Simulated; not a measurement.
# CaSe (Fm-3m): from the cell to its phonons

Aim: the vibrations of CaSe (Fm-3m), their spectra, and whether the structure is stable.

Main program and level: unnamed code; DFT PBE, scalar-relativistic, plane waves, PAW.

The database entry behind the starting cell differs from later determinations by our own check (0.1 to 0.3 % short, probably kX units), so it need not match the best structure at ambient conditions.

**1. The structure**

Symmetry: Fm-3m, No. 225, cubic system. The conventional cell has a = 5.912 Å, b = 5.912 Å, c = 5.912 Å, α = 90.00°, β = 90.00°, γ = 90.00°. Nearest to Ca lie 6 Se at 2.96 Å. Se has 6 Ca at 2.96 Å nearest. Farther neighbours and most contacts between anions are not listed.

Coordinates:

```cif
data_structure
_symmetry_space_group_name_H-M 'P 1'
_symmetry_Int_Tables_number 1
_cell_length_a 4.1804
_cell_length_b 4.1804
_cell_length_c 4.1804
_cell_angle_alpha 60.000
_cell_angle_beta 60.000
_cell_angle_gamma 60.000
_cell_volume 51.66
loop_
_atom_site_label
_atom_site_type_symbol
_atom_site_fract_x
_atom_site_fract_y
_atom_site_fract_z
_atom_site_occupancy
Ca1 Ca 0.00000 0.00000 0.00000 1
Se2 Se 0.50000 0.50000 0.50000 1
```

**2. Relaxation**

Harmonic phonons are second derivatives at a point where the forces vanish, and they are wanted at zero stress, so atoms and cell are relaxed first.

File input.yaml:

```yaml
crystal:
  lattice:
    - [0.0, 2.956, 2.956]
    - [2.956, 0.0, 2.956]
    - [2.956, 2.956, 0.0]
  atoms:
    - { symbol: Ca, position: [0.0, 0.0, 0.0] }
    - { symbol: Se, position: [0.5, 0.5, 0.5] }
kpoints:
  mp_grid: { grid: [8, 8, 8] }
hamiltonian:
  xc: pbe
scf:
  occupations: { method: gaussian, width: 0.02 }
output:
  forces: true
  stress: true
  eigenvalues: true
relax:
  adjacent_minimum: "off"
  f_tol: 0.005
  max_steps: 80
  cell: { stress_tol: 0.05 }
```

Launch:

```bash
$ dft run input.yaml --threads 4 --pin off --max-ram 7168MiB --backend cpu --events-out ev --progress --plain --runs-dir out
```

Numbers of over 12 decimals in the logs are rounded to 6 here.

The program printed:

```text
Engine: dft, aarch64-unknown-linux-gnu
Pseudopotentials: kind: paw
Pseudopotential: Ca, paw, valence charge 10, recommended cutoff 420 eV (normal), Ca.paw
Pseudopotential: Se, paw, valence charge 16, recommended cutoff 420 eV (normal), Se.paw
Functional definition: PBE
  parameter kappa = 0.804
  parameter beta = 0.066725
  exchange = pbe_x(kappa = kappa, mu = beta*pi^2/3)
  correlation = pbe_c(beta = beta)
Crystal: 2 atoms, lattice volume = 51.659 Å³
Basis set: ecut = 420 eV, 965 PW (Γ), exchange–correlation on 60×60×60 points (8 copies of the dense FFT grid, shifted against one another)
Bands: 17, of which v1, the nominal top of the filled ones, is band 13 counted from 1 (12 counted from 0)
Symmetry: 48 space group operations
Space group: Fm-3m (ITA 225), of the structure as read, at distance tolerance 3.7e-5 Å
k-points: 29 of 512
Non-local potential: Ca, projectors of the file, l = 0: 3, l = 1: 2, l = 2: 2
Non-local potential: Se, projectors of the file, l = 0: 2, l = 1: 2, l = 2: 3, l = 3: 1
PAW form: soft (Blöchl's): semilocal exchange-correlation on the pseudo side does not see the compensation charge
PAW one-centre angular grid: Ca, 110 points (default); XC on 64 Gauss nodes
PAW one-centre angular grid: Se, 590 points (default); XC on 64 Gauss nodes
Initial density: superposition of atomic densities (neutral atoms: chi_scale 0, normalization atom), corrected by the library's trained network
Initial wavefunctions: pseudopotential atomic-orbital guess
Functional: x = pbe(κ = 0.804, μ = 0.219515), c = pbe(β = 0.066725)
SCF iter   1: F=—  HF=-7289.998744 eV  |F-HF|=—  |Δ(HF+E_count)|=         —  Δρ=5.42e-4  dr2=1.51e-4  ethr=1.77e-3  ⟨swp⟩=7.5  Hψ=2916  notcnv=0
preconditioner: auto → none  [insulator: Δε(μ)=2.020 eV  Ē_g=8.905 eV  σ=0.020 eV  W_gap=1.00  n_scr=14 (ndim 8)  ℏωp=14.6 eV  f_vac=0.000  D(μ)=0.00/eV (n_scr^D=0)  ε∞_Penn≈3.7]
SCF iter   2: F=—  HF=-7289.998671 eV  |F-HF|=—  |Δ(HF+E_count)|=   7.28e-5  Δρ=3.28e-4  dr2=1.05e-4  ethr=5.82e-7  ⟨swp⟩=2.1  Hψ=1126  notcnv=0
SCF iter   3: F=—  HF=-7289.998685 eV  |F-HF|=—  |Δ(HF+E_count)|=   1.38e-5  Δρ=2.33e-4  dr2=4.03e-5  ethr=4.03e-7  ⟨swp⟩=2.0  Hψ=961  notcnv=0
SCF iter   4: F=—  HF=-7289.998674 eV  |F-HF|=—  |Δ(HF+E_count)|=   1.08e-5  Δρ=5.66e-5  dr2=1.33e-6  ethr=1.55e-7  ⟨swp⟩=2.8  Hψ=800  notcnv=0
iter 5 did not close the SCF: its close was put off for the readings that it lacked (scf_convergence_deferred on its scf_iter line)
SCF iter   5: F=-7289.998675 eV  HF=-7289.998675 eV  |F-HF|=5.31e-8  |Δ(HF+E_count)|=   1.15e-6  Δρ=7.07e-6  dr2=3.36e-8  ethr=5.12e-9  ⟨swp⟩=2.0  Hψ=685  notcnv=0
SCF iter   6: F=-7289.998675 eV  HF=-7289.998675 eV  |F-HF|=9.03e-9  |Δ(HF+E_count)|=   1.35e-8  Δρ=3.03e-6  dr2=9.73e-9  ethr=1.29e-10  ⟨swp⟩=2.0  Hψ=1776  notcnv=0
SCF 1 converged in 6 iterations: F = -7289.998675 eV  dr2 = 9.73e-9
  greatest PAW one-centre occupation: 1.000 electrons in one spin orbital (limit 2), on the Se atom at site 1 (counted from 0), in its partial waves of l = 2
relax step   1: F+E_penalty+E_count = -7289.99867511 eV  Δ(F+E_penalty+E_count) = +0.000e0 eV  max|allowed force component| = 1.430e-30 eV/Å  Δτ_max = 0.0000 Å  P = +1.170 GPa  Ω = 51.659 Å³  (6 SCF iters, dr2 threshold 1.00e-7 eV, accepted)
Crystal: 2 atoms, lattice volume = 53.330 Å³
Basis set: ecut = 420 eV, 1037 PW (Γ), exchange–correlation on 60×60×60 points (8 copies of the dense FFT grid, shifted against one another)
Initial density: handed on by an earlier stage of this run
Initial wavefunctions: those handed on with the density
iter 1 solved again at ethr=1.34e-5 eV; its pass at ethr=3.10e-3 eV (dr2=3.50e-3 eV) is discarded
SCF iter   1: F=—  HF=-7290.003662 eV  |F-HF|=—  |Δ(HF+E_count)|=         —  Δρ=1.73e-3  dr2=3.49e-3  ethr=1.34e-5  ⟨swp⟩=1.2  Hψ=3081  notcnv=0
preconditioner: auto → none  [insulator: Δε(μ)=2.160 eV  Ē_g=8.848 eV  σ=0.020 eV  W_gap=1.00  n_scr=14 (ndim 8)  ℏωp=14.4 eV  f_vac=0.003  D(μ)=0.00/eV (n_scr^D=0)  ε∞_Penn≈3.6]
SCF iter   2: F=—  HF=-7290.002454 eV  |F-HF|=—  |Δ(HF+E_count)|=   1.21e-3  Δρ=7.42e-4  dr2=3.17e-4  ethr=1.34e-5  ⟨swp⟩=2.6  Hψ=834  notcnv=0
SCF iter   3: F=—  HF=-7290.002388 eV  |F-HF|=—  |Δ(HF+E_count)|=   6.60e-5  Δρ=3.22e-4  dr2=4.98e-5  ethr=1.22e-6  ⟨swp⟩=2.0  Hψ=870  notcnv=0
SCF iter   4: F=—  HF=-7290.002399 eV  |F-HF|=—  |Δ(HF+E_count)|=   1.10e-5  Δρ=6.27e-5  dr2=2.75e-6  ethr=1.91e-7  ⟨swp⟩=2.2  Hψ=650  notcnv=0
SCF iter   5: F=-7290.002400 eV  HF=-7290.002400 eV  |F-HF|=6.38e-8  |Δ(HF+E_count)|=   5.30e-7  Δρ=1.39e-5  dr2=5.02e-8  ethr=7.69e-10  ⟨swp⟩=2.9  Hψ=2058  notcnv=0
SCF 2 converged in 5 iterations: F = -7290.002400 eV  dr2 = 5.02e-8
relax step   2: F+E_penalty+E_count = -7290.00239964 eV  Δ(F+E_penalty+E_count) = -3.725e-3 eV  max|allowed force component| = 8.875e-31 eV/Å  Δτ_max = 0.0000 Å  P = -0.401 GPa  Ω = 53.330 Å³  energy of the carried Pulay correction = -6.947e-5 eV  (5 SCF iters, dr2 threshold 2.00e-7 eV, accepted)
Crystal: 2 atoms, lattice volume = 52.893 Å³
iter 1 solved again at ethr=9.31e-7 eV; its pass at ethr=3.10e-3 eV (dr2=2.42e-4 eV) is discarded
SCF iter   1: F=—  HF=-7290.003069 eV  |F-HF|=—  |Δ(HF+E_count)|=         —  Δρ=4.39e-4  dr2=2.26e-4  ethr=9.31e-7  ⟨swp⟩=2.0  Hψ=2934  notcnv=0
preconditioner: auto → none  [insulator: Δε(μ)=2.069 eV  Ē_g=8.802 eV  σ=0.020 eV  W_gap=1.00  n_scr=14 (ndim 8)  ℏωp=14.4 eV  f_vac=0.000  D(μ)=0.00/eV (n_scr^D=0)  ε∞_Penn≈3.7]
SCF iter   2: F=—  HF=-7290.002988 eV  |F-HF|=—  |Δ(HF+E_count)|=   8.11e-5  Δρ=1.90e-4  dr2=1.96e-5  ethr=8.71e-7  ⟨swp⟩=2.0  Hψ=808  notcnv=0
SCF iter   3: F=—  HF=-7290.002986 eV  |F-HF|=—  |Δ(HF+E_count)|=   1.52e-6  Δρ=8.17e-5  dr2=3.03e-6  ethr=7.54e-8  ⟨swp⟩=2.1  Hψ=856  notcnv=0
SCF iter   4: F=-7290.002986 eV  HF=-7290.002986 eV  |F-HF|=4.51e-8  |Δ(HF+E_count)|=   3.61e-7  Δρ=1.44e-5  dr2=1.49e-7  ethr=7.69e-10  ⟨swp⟩=2.9  Hψ=1894  notcnv=0
SCF 3 converged in 4 iterations: F = -7290.002986 eV  dr2 = 1.49e-7
relax step   3: F+E_penalty+E_count = -7290.00298640 eV  Δ(F+E_penalty+E_count) = -5.868e-4 eV  max|allowed force component| = 1.972e-30 eV/Å  Δτ_max = 0.0000 Å  P = -0.014 GPa  Ω = 52.893 Å³  energy of the carried Pulay correction = -5.154e-5 eV  (4 SCF iters, dr2 threshold 2.00e-7 eV, accepted)
Initial wavefunctions: pseudopotential atomic-orbital guess (no wavefunctions were taken with the density)
iter 1 solved again at ethr=4.53e-7 eV; its pass at ethr=3.10e-3 eV (dr2=1.18e-4 eV) is discarded
SCF iter   1: F=—  HF=-7289.999843 eV  |F-HF|=—  |Δ(HF+E_count)|=         —  Δρ=5.75e-4  dr2=5.14e-6  ethr=4.53e-7  ⟨swp⟩=2.3  Hψ=3985  notcnv=0
preconditioner: auto → none  [insulator: Δε(μ)=2.086 eV  Ē_g=8.819 eV  σ=0.020 eV  W_gap=1.00  n_scr=14 (ndim 8)  ℏωp=14.4 eV  f_vac=0.001  D(μ)=0.00/eV (n_scr^D=0)  ε∞_Penn≈3.7]
SCF iter   2: F=—  HF=-7290.002268 eV  |F-HF|=—  |Δ(HF+E_count)|=   2.43e-3  Δρ=2.87e-4  dr2=1.35e-6  ethr=1.98e-8  ⟨swp⟩=2.0  Hψ=620  notcnv=0
SCF iter   3: F=—  HF=-7290.002895 eV  |F-HF|=—  |Δ(HF+E_count)|=   6.27e-4  Δρ=1.24e-4  dr2=1.95e-7  ethr=5.19e-9  ⟨swp⟩=2.4  Hψ=733  notcnv=0
SCF iter   4: F=—  HF=-7290.003035 eV  |F-HF|=—  |Δ(HF+E_count)|=   1.41e-4  Δρ=1.18e-5  dr2=4.52e-9  ethr=7.50e-10  ⟨swp⟩=2.6  Hψ=867  notcnv=0
SCF iter   5: F=—  HF=-7290.003037 eV  |F-HF|=—  |Δ(HF+E_count)|=   1.21e-6  Δρ=1.20e-6  dr2=4.36e-10  ethr=1.74e-11  ⟨swp⟩=2.0  Hψ=867  notcnv=0
SCF iter   6: F=-7290.003037 eV  HF=-7290.003037 eV  |F-HF|=1.91e-11  |Δ(HF+E_count)|=   6.31e-9  Δρ=1.37e-7  dr2=1.27e-11  ethr=1.00e-12  ⟨swp⟩=4.0  Hψ=2259  notcnv=0
SCF 4 converged in 6 iterations: F = -7290.003037 eV  dr2 = 1.27e-11
relax step   4: F+E_penalty+E_count = -7290.00303664 eV  Δ(F+E_penalty+E_count) = -5.024e-5 eV  max|allowed force component| = 1.315e-30 eV/Å  Δτ_max = 0.0000 Å  P = -0.015 GPa  Ω = 52.893 Å³  stress off target by 1.46e-2 GPa  SCF on the basis re-selected at this cell (its energy is not comparable with the rows above)  (6 SCF iters)
basis re-selected at this cell: Δ(F+E_penalty+E_count) = -5.024e-5 eV, ΔP = -0.000 GPa vs the last step (what re-selecting the basis moved, of the pressure what is left beyond the Pulay correction that the steps carried, after the strain that the cell walked since its last selection, with what the two solves' SCF thresholds leave and, on support functions, any second-order correction that the steps lacked; it is no m [...]
SCF converged after 6 iterations
Free energy (F): -7290.003037 eV
Harris-Foulkes:  -7290.003037 eV  (|F-HF|=1.91e-11)
Internal energy: -7290.003037 eV  (E = F + TS)
E sigma→0 (E₀):  -7290.003037 eV
Fermi energy:    7.868066 eV
--- Per-component energies (eV) ---
  E_band       = -517.367874
  E_kinetic    = 398.050074
  E_local      = -3232.189946  (includes V_loc(G=0)·N_el)
  E_nonlocal   = -533.225045
  E_hartree    = 1482.951725
  E_xc         = -243.012487
  E_vxc        = -271.445579  (∫ρ·V_xc dr)
  E_paw        = -2769.062059  (= ΣΔE_a)
  E_vpaw       = 155.539609  (= ΣTr[D̂ρ^β])
  E_aug_tail   = -0.000590  (compensation charges beyond the density's cutoff)
  E_ewald      = -2393.514709
  E_smearing   = -0.000000  (= −TS)
  E_closure    = 0.000000  (closes the sum)
  Σ components = -7290.003037   (vs F -7290.003037, Δ=0.00e0)
--- Forces (eV/Å), atoms counted from 1 ---
  atom   1  Ca    -0.00000000     0.00000000     0.00000000
  atom   2  Se    -0.00000000     0.00000000     0.00000000
  max |Σ_I F_I| component: 1.53e-29 eV/Å
--- Stress (GPa, compression-positive) ---
       -0.014610      -0.000000      -0.000000
       -0.000000      -0.014610      -0.000000
       -0.000000       0.000000      -0.014610
  P = ⅓ Tr σ = -0.0146 GPa (-0.146 kbar)
--- Band table (eV; the first three rows and the last of 29) ---
  k-point 0: bands = [... 9 lower, -4.8962, 6.8262, 6.8262, 6.8262, 10.0559, 10.5437, 10.5437, 10.5437]
  k-point 1: bands = [... 9 lower, -4.8090, 6.0771, 6.5985, 6.5985, 10.4067, 10.7484, 10.7484, 11.0606]
  k-point 2: bands = [... 9 lower, -4.5882, 4.8735, 6.1579, 6.1579, 10.5372, 11.2484, 11.2484, 12.4340]
  k-point 28: bands = [... 9 lower, -4.2628, 4.8977, 4.8977, 5.2041, 11.2098, 11.2098, 12.0139, 12.4772]
--- Relaxed structure (3 steps of the walk, 3 accepted, 1 SCFs on fresh bases) ---
  F+E_penalty+E_count = -7290.00303664 eV   max|allowed force component| = 1.315e-30 eV/Å   (the final SCF, on the basis selected at the relaxed cell)
  cell:  # Å, volume = 52.8934 Å³
    - [0, 2.979366, 2.979366]
    - [2.979366, 0, 2.979366]
    - [2.979366, 2.979366, 0]
  atoms:
    - { symbol: Ca, position: [0, 0, 0] }
    - { symbol: Se, position: [0.500000, 0.500000, 0.500000] }
```

Wall time 1.7 s (4 threads of Arm Neoverse V2, shared host); peak memory 0.34 GiB; 5.5 s of CPU time.

The steps of the relaxation:

| step | energy less that of the first step (eV) | largest force component (eV/Å) | pressure (GPa) | volume (Å³) |
| --- | --- | --- | --- | --- |
| 1 | 0.0000 | 0.0000 | 1.17 | 51.66 |
| 2 | -0.0037 | 0.0000 | -0.40 | 53.33 |
| 3 | -0.0043 | 0.0000 | -0.01 | 52.89 |
| 4* | -0.0044 | 0.0000 | -0.01 | 52.89 |

Relaxation steps marked * repeat the geometry before them on a plane-wave basis chosen anew for their cell, so energy and pressure can jump there.

The run keeps the 48 symmetry operations that it works with, so distortions that break them were not tested.

| conventional cell, symmetrised | before | after | change |
| --- | --- | --- | --- |
| a (Å) | 5.912 | 5.959 | +0.8 % |
| b (Å) | 5.912 | 5.959 | +0.8 % |
| c (Å) | 5.912 | 5.959 | +0.8 % |
| volume (Å³/atom) | 25.83 | 26.45 | +2.4 % |

The relaxed structure:

```xyz
2
Lattice="0.0000 2.9794 2.9794 2.9794 0.0000 2.9794 2.9794 2.9794 0.0000" Properties=species:S:1:pos:R:3 pbc="T T T"
Ca    0.0000    0.0000    0.0000
Se    2.9794    2.9794    2.9794
```

This step gave:

| Item | Value |
| --- | --- |
| pressure | -0.01461 GPa |
| gap on the k-mesh | 2.084 eV |
| volume per atom | 26.45 Å³ |
| direct gap on mesh | 2.996 eV |

In this step the volume went from 25.83 to 26.45 Å³/atom.

**3. Tight relaxation**

Phonons need a cell at rest on their own settings, so the relaxation is repeated with tight tolerances on forces and stress on the k mesh and occupations of the first response run.

input.yaml, the sections that differ from step 2:

```yaml
crystal:
  lattice:
    - [0.0, 2.9793658347, 2.9793658347]
    - [2.9793658347, 0.0, 2.9793658347]
    - [2.9793658347, 2.9793658347, 0.0]
  atoms:
    - { symbol: Ca, position: [0.0, 0.0, 0.0] }
    - { symbol: Se, position: [0.5, 0.5, 0.5] }
scf:
  occupations: { method: fixed }
relax:
  adjacent_minimum: "off"
  f_tol: 0.001
  max_steps: 60
  cell: { stress_tol: 0.01 }
# kpoints, hamiltonian, output: as in step 2
```

The program printed:

```text
[...]
Crystal: 2 atoms, lattice volume = 52.893 Å³
Basis set: ecut = 420 eV, 1037 PW (Γ), exchange–correlation on 60×60×60 points (8 copies of the dense FFT grid, shifted against one another)
Bands: 17, of which v1, the nominal top of the filled ones, is band 13 counted from 1 (12 counted from 0)
Symmetry: 48 space group operations
[...]
k-points: 29 of 512
[...]
k-point 28: bands = [... 9 lower, -4.2590, 4.9013, 4.9013, 5.2077, 11.2148, 11.2148, 12.0196, 12.4833]
--- Relaxed structure (2 steps of the walk, 2 accepted, 1 SCFs on fresh bases) ---
[...]
cell:  # Å, volume = 52.8721 Å³
    - [0, 2.978966, 2.978966]
    - [2.978966, 0, 2.978966]
    - [2.978966, 2.978966, 0]
  atoms:
    - { symbol: Ca, position: [0, 0, 0] }
    - { symbol: Se, position: [0.5, 0.5, 0.5] }
[key lines of the parts left out:]
SCF converged after 5 iterations
Free energy (F): -7290.003036 eV
Fermi energy:    6.830708 eV
P = ⅓ Tr σ = 0.0047 GPa (0.047 kbar)
```

It took 1.2 s on 4 threads; peak memory 0.34 GiB.

Little changed from the start: no atom moved by 0.005 Å and no cell edge by 0.1 %.

This step gave:

* pressure: 0.004668 GPa
* gap on the k-mesh: 2.083 eV
* volume per atom: 26.44 Å³
* direct gap on mesh: 2.995 eV

The forces vanish by symmetry and the pressure is 0.005 GPa, within the tolerances set. The cell now holds 26.44 Å³/atom.

(Continued in part 2 of 2.)

[Logs are printed without paths, hosts, clocks, repeated set-up lines and the standing remarks that a program may print on its own settings, such as how far it seeks lower states.]

[Hosts, paths, dates, database ids (printed as entryN), source tags and the programs' standing remarks are cut or masked in the printed files.]
